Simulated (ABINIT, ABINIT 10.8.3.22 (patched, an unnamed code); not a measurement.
## KBr (Pm-3m): one start, several treatments of the self-energy

How much does the gap of KBr (Pm-3m) depend on the approximation to the self-energy?

Program: ABINIT 10.8.3.22 (patched build). Level of theory: LDA and many-body steps on it, plane waves. Results are calculated unless marked as measured.

This is a report of a sequence of runs, with most program output left out.

## Step 1: Set-up

It takes space group Pm-3m (No. 221, cubic). Conventional cell: a = 4.043 Å, b = 4.043 Å, c = 4.043 Å, α = 90.00°, β = 90.00°, γ = 90.00°. Nearest to K lie 8 Br at 3.50 Å. Br has 8 K at 3.50 Å nearest. Farther neighbours and most contacts between anions are not listed.

The cell and positions are those that the Materials Project relaxed with its own functionals (PBE, PBE+U or r2SCAN), kept fixed. This is not the form that KBr usually takes at ambient conditions.

## Step 2: Empty states on the mesh, 2×2×2 mesh, 125 bands

This step: ABINIT 10.8.3.22 (patched build); DFT, LDA, plane waves, norm-conserving pseudopotentials.

The sums over transitions need many empty states on a uniform mesh; this step solves for them.

File run.abi:

```
acell 3*1.0 Angstrom
rprim 
  4.043499000000 0.000000000000 0.000000000000
  0.000000000000 4.043499000000 0.000000000000
  0.000000000000 0.000000000000 4.043499000000
ntypat 2
znucl 19 35
natom 2
typat 1 2
xred 
  0.000000000000 0.000000000000 0.000000000000
  0.500000000000 0.500000000000 0.500000000000
pp_dirpath "pseudos"
pseudos "K.upf, Br.upf"
ecut 32
ngkpt 2 2 2
nshiftk 1
shiftk 0 0 0
kptopt 1
chksymbreak 0
iscf -2
irdden 1
istwfk *1
nband 125
nbdbuf 10
tolwfr 1e-09
nstep 60
prtvol 0
indata_prefix "in"
outdata_prefix "out"
tmpdata_prefix "tmp"
```

Started as:

```bash
$ abinit run.abi > log
```

Wall time 62 s (1 MPI rank of Arm Neoverse V1, shared host); peak memory 0.1 GiB.

This step gave:

- gap: 3.473 eV
- k of the valence top: 0.5, 0.5, 0
- k of the conduction bottom: 0, 0, 0
- least direct gap: 3.741 eV
- k points computed: 4
- lowest point of the top converged band, above the valence top: 72.6604 eV

On this mesh the gap is 3.473 eV.

The density comes from a self-consistent run that is not shown.

## Step 3: Screening, 2×2×2 mesh, 51 bands, screening to 114.3 eV

The RPA dielectric matrix is built and inverted for each q.

This step: RPA screening on LDA, plane waves, norm-conserving pseudopotentials.

run.abi, as its differences from that of step 2:

```diff
@@ -20,10 +20,11 @@
 chksymbreak 0
-iscf -2
-irdden 1
 istwfk *1
-nband 125
-nbdbuf 10
-tolwfr 1e-09
-nstep 60
-prtvol 0
+occopt 1
+irdwfk 1
+optdriver 3
+nband 51
+ecuteps 4.2
+inclvkb 2
+awtr 1
+symchi 1
 indata_prefix "in"
```

Started as:

```bash
$ abinit run.abi > log
```

Run time: 5.8 s. Hardware: 1 MPI rank; peak memory 0.14 GiB.

Numbers from this step:

| Item | Value |
| --- | --- |
| ε∞ with local fields, on this mesh, along the program's q direction | 3.604 |
| the same without local fields | 4.253 |
| plasma frequency | 18.27 eV |
| plane waves in the screening matrix | 179 |

Local fields lower ε∞ by 15 %. On a Γ-centred mesh this coarse the value itself is usually too large, while a short band sum pulls it down.

## Step 4: G0W0, Godby-Needs plasmon pole

The self-energy is evaluated for the states that the input lists, and the levels follow from it, in one-shot runs by the linearised quasiparticle equation.

This step: G0W0 on LDA, plane waves, norm-conserving pseudopotentials.

run.abi, as its differences from that of step 3:

```diff
@@ -23,8 +23,17 @@
 irdwfk 1
-optdriver 3
+optdriver 4
 nband 51
+gwcalctyp 0
+ecutsigx 32
+symsigma 1
+nkptgw 2
+kptgw 
+  0.5000000000 0.5000000000 0.0000000000
+  0.0000000000 0.0000000000 0.0000000000
+bdgw 
+  6 10
+  6 11
 ecuteps 4.2
-inclvkb 2
-awtr 1
-symchi 1
+irdscr 1
+ppmodel 1
 indata_prefix "in"
```

Started as:

```bash
$ abinit run.abi > log
```

Wall time 7 s (1 MPI rank); peak memory 0.16 GiB.

This step gave:

```yaml
g0w0_gap_on_the_points_computed: 5.784 eV
starting_gap_on_the_mesh: 3.473 eV
k_of_the_valence_top: 0.5, 0.5, 0
k_of_the_conduction_bottom: 0, 0, 0
z_at_the_valence_top: 0.807
z_at_the_conduction_bottom: 0.846
least_direct_g0w0_gap_on_the_computed_points: 6.082 eV
```

The gap on the mesh goes from 3.47 eV to 5.78 eV, a correction of +2.31 eV.

## Step 5: G0W0, Hybertsen-Louie plasmon pole

run.abi, as its differences from that of step 4:

```diff
@@ -37,3 +37,3 @@
 irdscr 1
-ppmodel 1
+ppmodel 2
 indata_prefix "in"
```

Started as:

```bash
$ abinit run.abi > log
```

The job ended after 6.8 s (1 MPI rank; peak memory 0.16 GiB).

This step gave:

| Property | Result |
| --- | --- |
| G0W0 gap on the points computed | 5.87 eV |
| starting gap on the mesh | 3.473 eV |
| k of the valence top | 0.5, 0.5, 0 |
| k of the conduction bottom | 0, 0, 0 |
| Z at the valence top | 0.857 |
| Z at the conduction bottom | 0.873 |
| least direct G0W0 gap on the computed points | 6.17 eV |

Against G0W0 in ABINIT (2×2×2 mesh, 51 bands, screening to 114.3 eV, Godby-Needs plasmon pole), the gap moves by +0.086 eV.

## Step 6: G0W0, Engel-Farid plasmon pole

run.abi, as its differences from that of step 5:

```diff
@@ -37,3 +37,3 @@
 irdscr 1
-ppmodel 2
+ppmodel 4
 indata_prefix "in"
```

Started as:

```bash
$ abinit run.abi > log
```

Elapsed: 4 s, on 1 MPI rank; peak memory 0.16 GiB.

Numbers from this step:

```
G0W0 gap on the points computed              : 5.787 eV
starting gap on the mesh                     : 3.473 eV
k of the valence top                         : 0.5, 0.5, 0
k of the conduction bottom                   : 0, 0, 0
least direct G0W0 gap on the computed points : 6.089 eV
```

Against G0W0 in ABINIT (2×2×2 mesh, 51 bands, screening to 114.3 eV, Godby-Needs plasmon pole), the gap moves by +0.003 eV.

## Step 7: One-shot COHSEX

This step: one-shot COHSEX on LDA, plane waves, norm-conserving pseudopotentials.

run.abi, as its differences from that of step 6:

```diff
@@ -25,3 +25,3 @@
 nband 51
-gwcalctyp 0
+gwcalctyp 7
 ecutsigx 32
@@ -37,3 +37,2 @@
 irdscr 1
-ppmodel 4
 indata_prefix "in"
```

Started as:

```bash
$ abinit run.abi > log
```

The job ended after 2.6 s (1 MPI rank; peak memory 0.14 GiB).

Numbers from this step:

| Property | Result |
| --- | --- |
| quasiparticle gap on the points computed | 7.128 eV |
| starting gap on the mesh | 3.473 eV |
| k of the valence top | 0.5, 0.5, 0 |
| k of the conduction bottom | 0, 0, 0 |
| least direct quasiparticle gap on the computed points | 7.398 eV |

Against G0W0 in ABINIT (2×2×2 mesh, 51 bands, screening to 114.3 eV, Godby-Needs plasmon pole), the gap moves by +1.344 eV.

## Step 8: One-shot Hartree-Fock

This step: one-shot Hartree-Fock on LDA, plane waves, norm-conserving pseudopotentials.

run.abi, as its differences from that of step 7:

```diff
@@ -24,4 +24,4 @@
 optdriver 4
-nband 51
-gwcalctyp 7
+nband 12
+gwcalctyp 5
 ecutsigx 32
@@ -35,4 +35,4 @@
   6 11
-ecuteps 4.2
-irdscr 1
+ixc_sigma 40
+fftgw 31
 indata_prefix "in"
```

Started as:

```bash
$ abinit run.abi > log
```

Elapsed: 2.4 s, on 1 MPI rank; peak memory 0.13 GiB.

Numbers from this step:

```
quasiparticle gap on the points computed              : 11.84 eV
starting gap on the mesh                              : 3.473 eV
k of the valence top                                  : 0.5, 0.5, 0
k of the conduction bottom                            : 0, 0, 0
least direct quasiparticle gap on the computed points : 12.11 eV
```

Against G0W0 in ABINIT (2×2×2 mesh, 51 bands, screening to 114.3 eV, Godby-Needs plasmon pole), the gap moves by +6.054 eV.

## Step 9: Screening, 2×2×2 mesh, 51 bands, screening to 114.3 eV

This step: RPA screening on LDA, plane waves, norm-conserving pseudopotentials.

run.abi, as its differences from that of step 8:

```diff
@@ -23,16 +23,14 @@
 irdwfk 1
-optdriver 4
-nband 12
-gwcalctyp 5
-ecutsigx 32
-symsigma 1
-nkptgw 2
-kptgw 
-  0.5000000000 0.5000000000 0.0000000000
-  0.0000000000 0.0000000000 0.0000000000
-bdgw 
-  6 10
-  6 11
-ixc_sigma 40
-fftgw 31
+optdriver 3
+nband 51
+ecuteps 4.2
+inclvkb 2
+awtr 1
+symchi 1
+gwcalctyp 2
+nfreqre 16
+freqremax 40 eV
+nfreqim 8
+spmeth 1
+nomegasf 120
 indata_prefix "in"
```

Started as:

```bash
$ abinit run.abi > log
```

The job ended after 7.3 s (1 MPI rank; peak memory 0.22 GiB).

Numbers from this step:

| Item | Value |
| --- | --- |
| ε∞ with local fields, on this mesh, along the program's q direction | 3.609 |
| the same without local fields | 4.259 |
| plasma frequency | 18.27 eV |
| plane waves in the screening matrix | 179 |

## Step 10: G0W0, contour deformation

This step: G0W0 on LDA, plane waves, norm-conserving pseudopotentials.

run.abi, as its differences from that of step 9:

```diff
@@ -23,14 +23,16 @@
 irdwfk 1
-optdriver 3
+optdriver 4
 nband 51
+gwcalctyp 2
+ecutsigx 32
+symsigma 1
+nkptgw 2
+kptgw 
+  0.5000000000 0.5000000000 0.0000000000
+  0.0000000000 0.0000000000 0.0000000000
+bdgw 
+  6 10
+  6 11
 ecuteps 4.2
-inclvkb 2
-awtr 1
-symchi 1
-gwcalctyp 2
-nfreqre 16
-freqremax 40 eV
-nfreqim 8
-spmeth 1
-nomegasf 120
+irdscr 1
 indata_prefix "in"
```

Started as:

```bash
$ abinit run.abi > log
```

The job ended after 5.5 s (1 MPI rank; peak memory 0.21 GiB).

Numbers from this step:

```
G0W0 gap on the points computed              : 5.695 eV
starting gap on the mesh                     : 3.473 eV
k of the valence top                         : 0.5, 0.5, 0
k of the conduction bottom                   : 0, 0, 0
least direct G0W0 gap on the computed points : 5.992 eV
```

Against G0W0 in ABINIT (2×2×2 mesh, 51 bands, screening to 114.3 eV, Godby-Needs plasmon pole), the gap moves by −0.089 eV.

## Step 11: Side by side

Times are wall times on 1 MPI rank of Arm Neoverse V1, shared host, good to a factor of about two. A run's time includes the screening step that it read.

| run | mesh | bands | screening cutoff (eV) | DFT gap (eV) | gap on the mesh (eV) | direct (eV) | ε∞ used | time |
| --- | --- | --- | --- | --- | --- | --- | --- | --- |
| G0W0, Godby-Needs plasmon pole | 2×2×2 | 51 | 114.3 | 3.473 | 5.784 | 6.082 | 3.60 | 13 s |
| G0W0, Hybertsen-Louie plasmon pole | 2×2×2 | 51 | 114.3 | 3.473 | 5.870 | 6.170 | 3.60 | 13 s |
| G0W0, Engel-Farid plasmon pole | 2×2×2 | 51 | 114.3 | 3.473 | 5.787 | 6.089 | 3.60 | 9.8 s |
| one-shot COHSEX | 2×2×2 | 51 | 114.3 | 3.473 | 7.128 | 7.398 | 3.60 | 8.4 s |
| one-shot Hartree-Fock | 2×2×2 | - | - | 3.473 | 11.838 | 12.114 | - | 2.4 s |
| G0W0, contour deformation | 2×2×2 | 51 | 114.3 | 3.473 | 5.695 | 5.992 | 3.61 | 13 s |

## Step 12: What came out

```json
{
 "G0W0, Godby-Needs plasmon pole": "5.784 eV",
 "G0W0, Hybertsen-Louie plasmon pole": "5.870 eV",
 "G0W0, Engel-Farid plasmon pole": "5.787 eV",
 "one-shot COHSEX": "7.128 eV",
 "one-shot Hartree-Fock": "11.838 eV",
 "G0W0, contour deformation": "5.695 eV",
 "known limits": "not at the basis limit; no spin-orbit coupling; coarse k mesh"
}
```

What this shows: G0W0, Hybertsen-Louie plasmon pole: +0.086 eV against G0W0, Godby-Needs plasmon pole. G0W0, Engel-Farid plasmon pole: +0.003 eV against G0W0, Godby-Needs plasmon pole. One-shot COHSEX: +1.344 eV against G0W0, Godby-Needs plasmon pole. One-shot Hartree-Fock: +6.054 eV against G0W0, Godby-Needs plasmon pole. G0W0, contour deformation: −0.089 eV against G0W0, Godby-Needs plasmon pole. Bare exchange alone opens the gap to 11.84 eV; against G0W0, correlation takes back 6.05 eV. Static COHSEX lies above G0W0: it lacks the factor Z and overstates the Coulomb hole of the filled states. Bands and cutoff are finite, so the gap is not at the basis limit. The miss can reach some tenths of an eV and take either sign; the mesh is an error of its own. In the G0W0 runs levels were corrected at 2 k points alone, so a gap called «on the mesh» is the least over those, and an edge elsewhere would be missed. The 2×2×2 mesh is coarse for this cell, which bears on the long-range parts of exchange and screening. The many-body steps are scalar-relativistic: spin-orbit coupling is not in them.

[Paths, hosts, dates, memory and timing lines, banners, echoed tables and standing remarks are left out of the program output.]

[Logs are printed without paths, hosts, clocks, repeated set-up lines and the standing remarks that a program may print on its own settings, such as how far it seeks lower states.]

[Runs of the session that timed out or met a known fault of the program may be left out.]

[Hosts, paths, dates, database ids (printed as entryN), source tags and the programs' standing remarks are cut or masked in the printed files.]

[G0W0 gaps are taken among the corrected bands and points alone; a level outside them can change the order at an edge.]

[Where the unnamed code stands beside ABINIT at settings called matched, ABINIT's density can come from a denser mesh and the files from another edition; pairs whose starting gaps differed by over 0.03 eV were left out, so agreement reads better than it is.]
